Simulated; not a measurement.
# The substitutional impurity N_C in C (Fd-3m) at charge 0

One charge state (0) of a substitutional impurity in C (Fd-3m), run in a cell of 216 host atoms with 1 C taken out and 1 N put in.

Calculated with an electronic-structure code; plane-wave PAW DFT, PBEsol and HSE06; relaxation and single points of a defect supercell.

Report form: the programs' logs are mostly left out.

## Step 1: The structure

The cell holds 216 atoms: 215 C and 1 N. Its edges and angles: a = 10.636 Å, b = 10.636 Å, c = 10.636 Å, α = 90.0°, β = 90.0°, γ = 90.0°. It derives from C (space group Fd-3m). Nearest the centre at fractional (0.417, 0.417, 0.417): N109 at 0.00 Å, C106 at 1.54 Å, C108 at 1.54 Å, C107 at 1.54 Å, C105 at 1.54 Å, C110 at 2.51 Å, C111 at 2.51 Å, C112 at 2.51 Å.

Known beforehand: the electronic dielectric constant, 5.86, and the static one, 5.86, computed on the host (DFPT, PBEsol).

The cell's shortest repeat is 10.6 Å.

Spin is on, and the cell's moment is fixed at 1 μB.

## Step 2: Geometry, PBEsol

Random displacements of about 0.05 Å break the site symmetry at the start, so that the relaxation can reach a distorted minimum if there is one. Forces are taken at one point at (¼, ¼, ¼). The electron count is odd, so at least one spin is unpaired; this run locks the moment at 1 μB.

q0_M1.relax/input.yaml reads:

```yaml
crystal:
  lattice:
    - [3.5453777, 0.0, 0.0]
    - [0.0, 3.5453777, 0.0]
    - [0.0, 0.0, 3.5453777]
  atoms:
    - { symbol: C, position: [0.0, 0.0, 0.0] }
    - { symbol: C, position: [0.0, 0.5, 0.5] }
    - { symbol: C, position: [0.5, 0.0, 0.5] }
    - { symbol: C, position: [0.5, 0.5, 0.0] }
    - { symbol: C, position: [0.25, 0.25, 0.25] }
    - { symbol: C, position: [0.25, 0.75, 0.75] }
    - { symbol: C, position: [0.75, 0.25, 0.75] }
    - { symbol: C, position: [0.75, 0.75, 0.25] }
  supercell: [3, 3, 3]
  defects: [{ substitution: { at: 108, symbol: "N" } }]
basis:
  ecutwfc: 420
  xc_grid: 2
hamiltonian:
  xc: pbesol
  pseudopotentials: { kind: paw, paw: { folder: soft_1 }, xc_functional: pbe }
kpoints:
  mp_grid: { grid: [1, 1, 1], shift: [0.25, 0.25, 0.25] }
magnetization:
  spin_polarized: true
  initial_magnetization: 1
  spin_locking: { lock_magnetization: hard }
scf:
  occupations: { method: fixed }
  max_iter: 80
output:
  forces: true
  charged_corrections:
    epsilon: 5.86
    static_epsilon: 5.86
    defect_position: [0.416667, 0.416667, 0.416667]
relax:
  f_tol: 0.02
  max_steps: 60
  random_displacement: { amplitude: 0.05, seed: 12 }
checkpoint:
  write: "../q0_M1.relax.run"
  compress: false
  write_wavefunctions: true
  write_every: 100000
```

Run with:

```sh
$ dft run input.yaml --threads 32 --pin off --max-ram 84787MiB --backend cuda --events-out ev --progress --plain --runs-dir out --max-vram 78GiB
```

Elapsed: 13 s, on 1 × NVIDIA GB200 with 32 threads of Arm Neoverse V2, shared host; peak memory 2.7 GiB; 55 s of CPU time.

Step by step:

```csv
step,energy less that of the first step (eV),largest force component (eV/Å)
1,0.0000,3.4183
2,-9.5574,1.8372
3,-11.8061,1.9581
4,-12.4012,1.0694
5,-12.4427,0.1060
6,-12.4439,0.0385
7,-12.4440,0.0087
```

The atoms that moved most (Å, from the sites as typed, ahead of the random displacement, the mean shift of all atoms taken out):

```csv
atom,dx,dy,dz,length
C107,0.140,-0.142,0.139,0.243
N109,-0.128,0.130,-0.128,0.223
C108,-0.044,0.020,-0.019,0.052
C106,-0.019,0.020,-0.044,0.052
C105,-0.019,0.044,-0.019,0.052
C88,0.020,-0.020,0.025,0.038
C86,0.025,-0.020,0.020,0.038
C111,0.019,-0.025,0.019,0.037
```

The largest force component ends at 0.0087 eV/Å, within the tolerance of 0.02 eV/Å. The energy fell by 12.44 eV, counted from the randomly displaced start.

Neighbours of N109 at the end:

```csv
atom,distance (Å)
C108,1.466
C106,1.466
C105,1.468
C107,2.001
C102,2.361
C40,2.361
C31,2.362
C112,2.494
C110,2.494
C103,2.495
C39,2.495
C16,2.496
C78,2.496
```

## Step 3: Single point on the relaxed structure

The relaxed structure is kept and the sampling changed to a 2×2×2 shifted mesh. This run also reports how far each state near the gap is spread, and the spin density at the nuclei.

The sampling is now a 2×2×2 shifted mesh.

q0_M1.semi/input.yaml reads:

```yaml
crystal:
  checkpoint: "../q0_M1.relax.run"
  host: checkpoint
basis:
  ecutwfc: 420
  xc_grid: 2
hamiltonian:
  xc: pbesol
  pseudopotentials: { kind: paw, paw: { folder: soft_1 }, xc_functional: pbe }
kpoints:
  mp_grid: { grid: [2, 2, 2], shift: [0.5, 0.5, 0.5] }
magnetization:
  spin_polarized: true
  initial_magnetization: 1
  spin_locking: { lock_magnetization: hard }
scf:
  occupations: { method: fixed }
  max_iter: 80
output:
  forces: true
  charged_corrections:
    epsilon: 5.86
    static_epsilon: 5.86
    defect_position: [0.416667, 0.416667, 0.416667]
  eigenvalues: true
  eigenstates: { localisation: true }
  efg: {}
checkpoint:
  read: "../q0_M1.relax.run"
  write: "../q0_M1.semi.run"
  compress: false
  write_wavefunctions: false
  write_every: 100000
```

Run time: 11 s. Hardware: 1 × NVIDIA GB200 with 32 threads; peak memory 2.8 GiB; 3.1 min of CPU time.

Under PBEsol at a 2×2×2 shifted mesh the largest force component on this structure is 0.05 eV/Å.

States next to the filling edge at the first k-point, on the run's own zero (eigenstates.tsv). The participation number counts the atoms that a state is spread over, of 216; bands count from 0.

```csv
spin,band,energy (eV),occupation,participation,largest share on,share
down,426,12.703,1.00,166.5,C191,0.01
down,427,12.714,1.00,184.3,C21,0.01
down,428,12.738,1.00,184.6,C157,0.01
down,429,12.838,1.00,122.4,N109,0.05
down,430,13.288,1.00,212.8,C96,0.01
down,431,13.361,1.00,172.4,N109,0.03
down,432,17.104,0.00,6.7,C107,0.35
down,433,18.127,0.00,183.8,N109,0.02
down,434,18.179,0.00,209.3,C105,0.01
down,435,18.201,0.00,202.7,C31,0.01
down,436,18.295,0.00,178.9,C53,0.01
up,427,12.711,1.00,185.3,C21,0.01
up,428,12.735,1.00,184.7,C157,0.01
up,429,12.794,1.00,154.9,N109,0.03
up,430,13.284,1.00,212.7,C96,0.01
up,431,13.334,1.00,199.8,N109,0.02
up,432,16.177,1.00,4.9,C107,0.40
up,433,18.109,0.00,171.5,N109,0.02
up,434,18.176,0.00,209.6,C105,0.01
up,435,18.192,0.00,203.9,C31,0.01
up,436,18.287,0.00,183.7,C129,0.01
up,437,18.314,0.00,194.2,C28,0.01
```

Under PBEsol at the first k-point of a 2×2×2 shifted mesh, the highest filled state is spin up, spread over 5 of 216 atoms, and the lowest empty one, 0.93 eV above it, is spin down, spread over 7 of 216 atoms.

The largest moments in the atoms' spheres: C107 0.27, N109 0.14, C154 0.01, C92 0.01, C185 0.01, C111 -0.01 μB.

Isotropic hyperfine couplings from the contact spin densities (Fermi contact term with core polarisation, no dipolar part), the largest:

```csv
atom,isotope,distance from the centre (Å),contact spin density (e/Å³),A (MHz)
C107,13C,1.78,0.930,154.9
N109,14N,0.23,1.74,83.4
C154,13C,3.90,0.189,31.4
C92,13C,3.90,0.189,31.4
C185,13C,3.89,0.185,30.9
C88,13C,2.53,-0.102,-17.0
C86,13C,2.53,-0.102,-17.0
C111,13C,2.53,-0.101,-16.9
C157,13C,5.03,0.0767,12.8
C93,13C,5.03,0.0766,12.8
```

## Step 4: Relaxing the atoms, HSE06

A change of functional changes the forces, most of all where a carrier localises, so the structure is relaxed again under HSE06.

The sampling is now the zone centre alone.

q0_M1.hrelax/input.yaml reads:

```yaml
crystal:
  checkpoint: "../q0_M1.relax.run"
  host: checkpoint
basis:
  ecutwfc: 420
  xc_grid: 2
hamiltonian:
  xc: hse06
  pseudopotentials: { kind: paw, paw: { folder: soft_1 } }
kpoints:
  mp_grid: { grid: [1, 1, 1] }
magnetization:
  spin_polarized: true
  initial_magnetization: 1
  spin_locking: { lock_magnetization: hard }
scf:
  occupations: { method: fixed }
  max_iter: 80
output:
  forces: true
  charged_corrections:
    epsilon: 5.86
    static_epsilon: 5.86
    defect_position: [0.416667, 0.416667, 0.416667]
relax:
  f_tol: 0.02
  max_steps: 40
  escape_saddle: false
checkpoint:
  read: "../q0_M1.relax.run"
  write: "../q0_M1.hrelax.run"
  compress: false
  write_wavefunctions: true
  write_every: 100000
```

Wall time 28 s (1 × NVIDIA GB200 with 32 threads); peak memory 3 GiB.

Step by step:

```csv
step,energy less that of the first step (eV),largest force component (eV/Å)
1,0.0000,0.2052
2,-0.0037,0.0701
3,-0.0042,0.0141
```

The atoms that moved most (Å):

```csv
atom,dx,dy,dz,length
C107,0.008,-0.006,0.009,0.013
N109,-0.005,0.003,-0.005,0.008
```

The largest force component ends at 0.0141 eV/Å, within the tolerance of 0.02 eV/Å. The energy fell by 0.00 eV.

Neighbours of N109 at the end:

```csv
atom,distance (Å)
C108,1.463
C106,1.463
C105,1.463
C107,2.022
C102,2.357
C40,2.357
C31,2.357
C112,2.494
C110,2.494
C103,2.494
C78,2.495
C39,2.495
C16,2.495
```

## Step 5: Levels and charges at this geometry

This run also reports how far each state near the gap is spread, and the spin density at the nuclei.

q0_M1.hyb/input.yaml reads:

```yaml
crystal:
  checkpoint: "../q0_M1.hrelax.run"
  host: checkpoint
basis:
  ecutwfc: 420
  xc_grid: 2
hamiltonian:
  xc: hse06
  pseudopotentials: { kind: paw, paw: { folder: soft_1 } }
kpoints:
  mp_grid: { grid: [1, 1, 1] }
magnetization:
  spin_polarized: true
  initial_magnetization: 1
  spin_locking: { lock_magnetization: hard }
scf:
  occupations: { method: fixed }
  max_iter: 80
output:
  forces: true
  charged_corrections:
    epsilon: 5.86
    static_epsilon: 5.86
    defect_position: [0.416667, 0.416667, 0.416667]
  eigenvalues: true
  eigenstates: { localisation: true }
  efg: {}
checkpoint:
  read: "../q0_M1.hrelax.run"
  write: "../q0_M1.hyb.run"
  compress: false
  write_wavefunctions: false
  write_every: 100000
```

Wall time 20 s (1 × NVIDIA GB200 with 32 threads); peak memory 3.1 GiB.

Under HSE06 at the zone centre alone, the highest filled state is spin up, spread over 5 of 216 atoms, and the lowest empty one, 2.41 eV above it, is spin down, spread over 11 of 216 atoms.

The largest moments in the atoms' spheres: C107 0.31, N109 0.14, C154 0.02, C92 0.02, C185 0.02, C88 -0.01 μB.

Isotropic hyperfine couplings from the contact spin densities (Fermi contact term with core polarisation, no dipolar part), the largest:

```csv
atom,isotope,distance from the centre (Å),contact spin density (e/Å³),A (MHz)
C107,13C,1.79,1.20,200.3
N109,14N,0.23,1.77,84.5
C92,13C,3.90,0.218,36.4
C154,13C,3.90,0.218,36.4
C185,13C,3.90,0.218,36.3
```

## Step 6: Single point

The energy is taken again at one point at (¼, ¼, ¼), on the same structure.

The sampling is now one point at (¼, ¼, ¼).

q0_M1.hybq/input.yaml, as its differences from q0_M1.hyb/input.yaml of step 5:

```diff
@@ -10,3 +10,3 @@
 kpoints:
-  mp_grid: { grid: [1, 1, 1] }
+  mp_grid: { grid: [1, 1, 1], shift: [0.25, 0.25, 0.25] }
 magnetization:
@@ -25,7 +25,5 @@
   eigenvalues: true
-  eigenstates: { localisation: true }
-  efg: {}
 checkpoint:
   read: "../q0_M1.hrelax.run"
-  write: "../q0_M1.hyb.run"
+  write: "../q0_M1.hybq.run"
   compress: false
```

It took 28 s on 1 × NVIDIA GB200 with 32 threads; peak memory 5.3 GiB.

Under HSE06 at one point at (¼, ¼, ¼) the largest force component on this structure is 0.07 eV/Å. Filled and empty levels lie 2.57 eV apart.

The largest moments in the atoms' spheres: C107 0.31, N109 0.14, C154 0.02, C92 0.02, C185 0.01, C88 -0.01 μB.

From the caveats of place-levels on the HSE06 run of this state at one point at (¼, ¼, ¼), each cut to its opening words:

- charge 0 (1 μB): flagged: stability check not made

## Step 7: Outcome

| Item | Value |
| --- | --- |
| charge | 0 |
| total moment | 1.00 μB, locked in the input |
| energy gained in the first finished relaxation of this state as set up | 12.44 eV, from the randomly displaced start |
| largest displacement from the ideal sites (HSE06) | 0.26 Å, counted against the far atoms |
| neighbours of N109 (HSE06) | C 1.46, C 1.46, C 1.46, C 2.02, C 2.36, C 2.36, C 2.36 Å |
| move of N109 off its site | 0.23 Å |
| highest filled state at the first k-point (PBEsol, 2×2×2 shifted mesh) | spin up, spread over 5 of 216 atoms |
| lowest empty state at the first k-point (PBEsol, 2×2×2 shifted mesh) | 0.93 eV above it, spin down, spread over 7 of 216 atoms |
| largest moment in an atom's sphere (PBEsol, 2×2×2 shifted mesh) | 0.27 μB on C107, 1.8 Å from the centre |
| largest contact hyperfine coupling (PBEsol, 2×2×2 shifted mesh) | 155 MHz (13C, C107) |
| highest filled state at the first k-point (HSE06, zone centre alone) | spin up, spread over 5 of 216 atoms |
| lowest empty state at the first k-point (HSE06, zone centre alone) | 2.41 eV above it, spin down, spread over 11 of 216 atoms |
| largest moment in an atom's sphere (HSE06, zone centre alone) | 0.31 μB on C107, 1.8 Å from the centre |
| largest contact hyperfine coupling (HSE06, zone centre alone) | 200 MHz (13C, C107) |
| largest moment in an atom's sphere (HSE06, one point at (¼, ¼, ¼)) | 0.31 μB on C107, 1.8 Å from the centre |

At charge 0 the cell relaxes by 12.44 eV from its start (a figure that depends in part on that start) in its first finished relaxation; after the last one (HSE06) atoms stand up to 0.26 Å from the ideal sites; at the first k-point (PBEsol, 2×2×2 shifted mesh) the highest filled state is spread over 5 of 216 atoms and the lowest empty one lies 0.93 eV above it. place-levels (HSE06) holds charge 0 at 1 μB, and puts (+1/0) at 3.49 eV and (0/−1) at 4.61 eV above the valence top, with a gap of 5.32 eV. The energy fell by 12.444 eV from the randomly displaced start; against the sites as typed, C107 ends farthest off, by 0.24 Å, once the mean shift is taken out. Under HSE06, from the first step to the last the energy fell by 0.004 eV, and the largest move was 0.013 Å (C107). Limits (HSE06 results): no wide search over starts, one cell size, no temperature.

[Logs are printed without paths, hosts, clocks, repeated set-up lines and the standing remarks that a program may print on its own settings, such as how far it seeks lower states.]

[Hosts, paths, dates, database ids (printed as entryN), source tags and the programs' standing remarks are cut or masked in the printed files.]

[A defect's name tells the site on which it was built; relaxed atoms can leave that site.]

[For some hosts the program warned that the k-mesh of the response run may be too coarse for force constants and the static dielectric constant; such warnings are not shown here.]
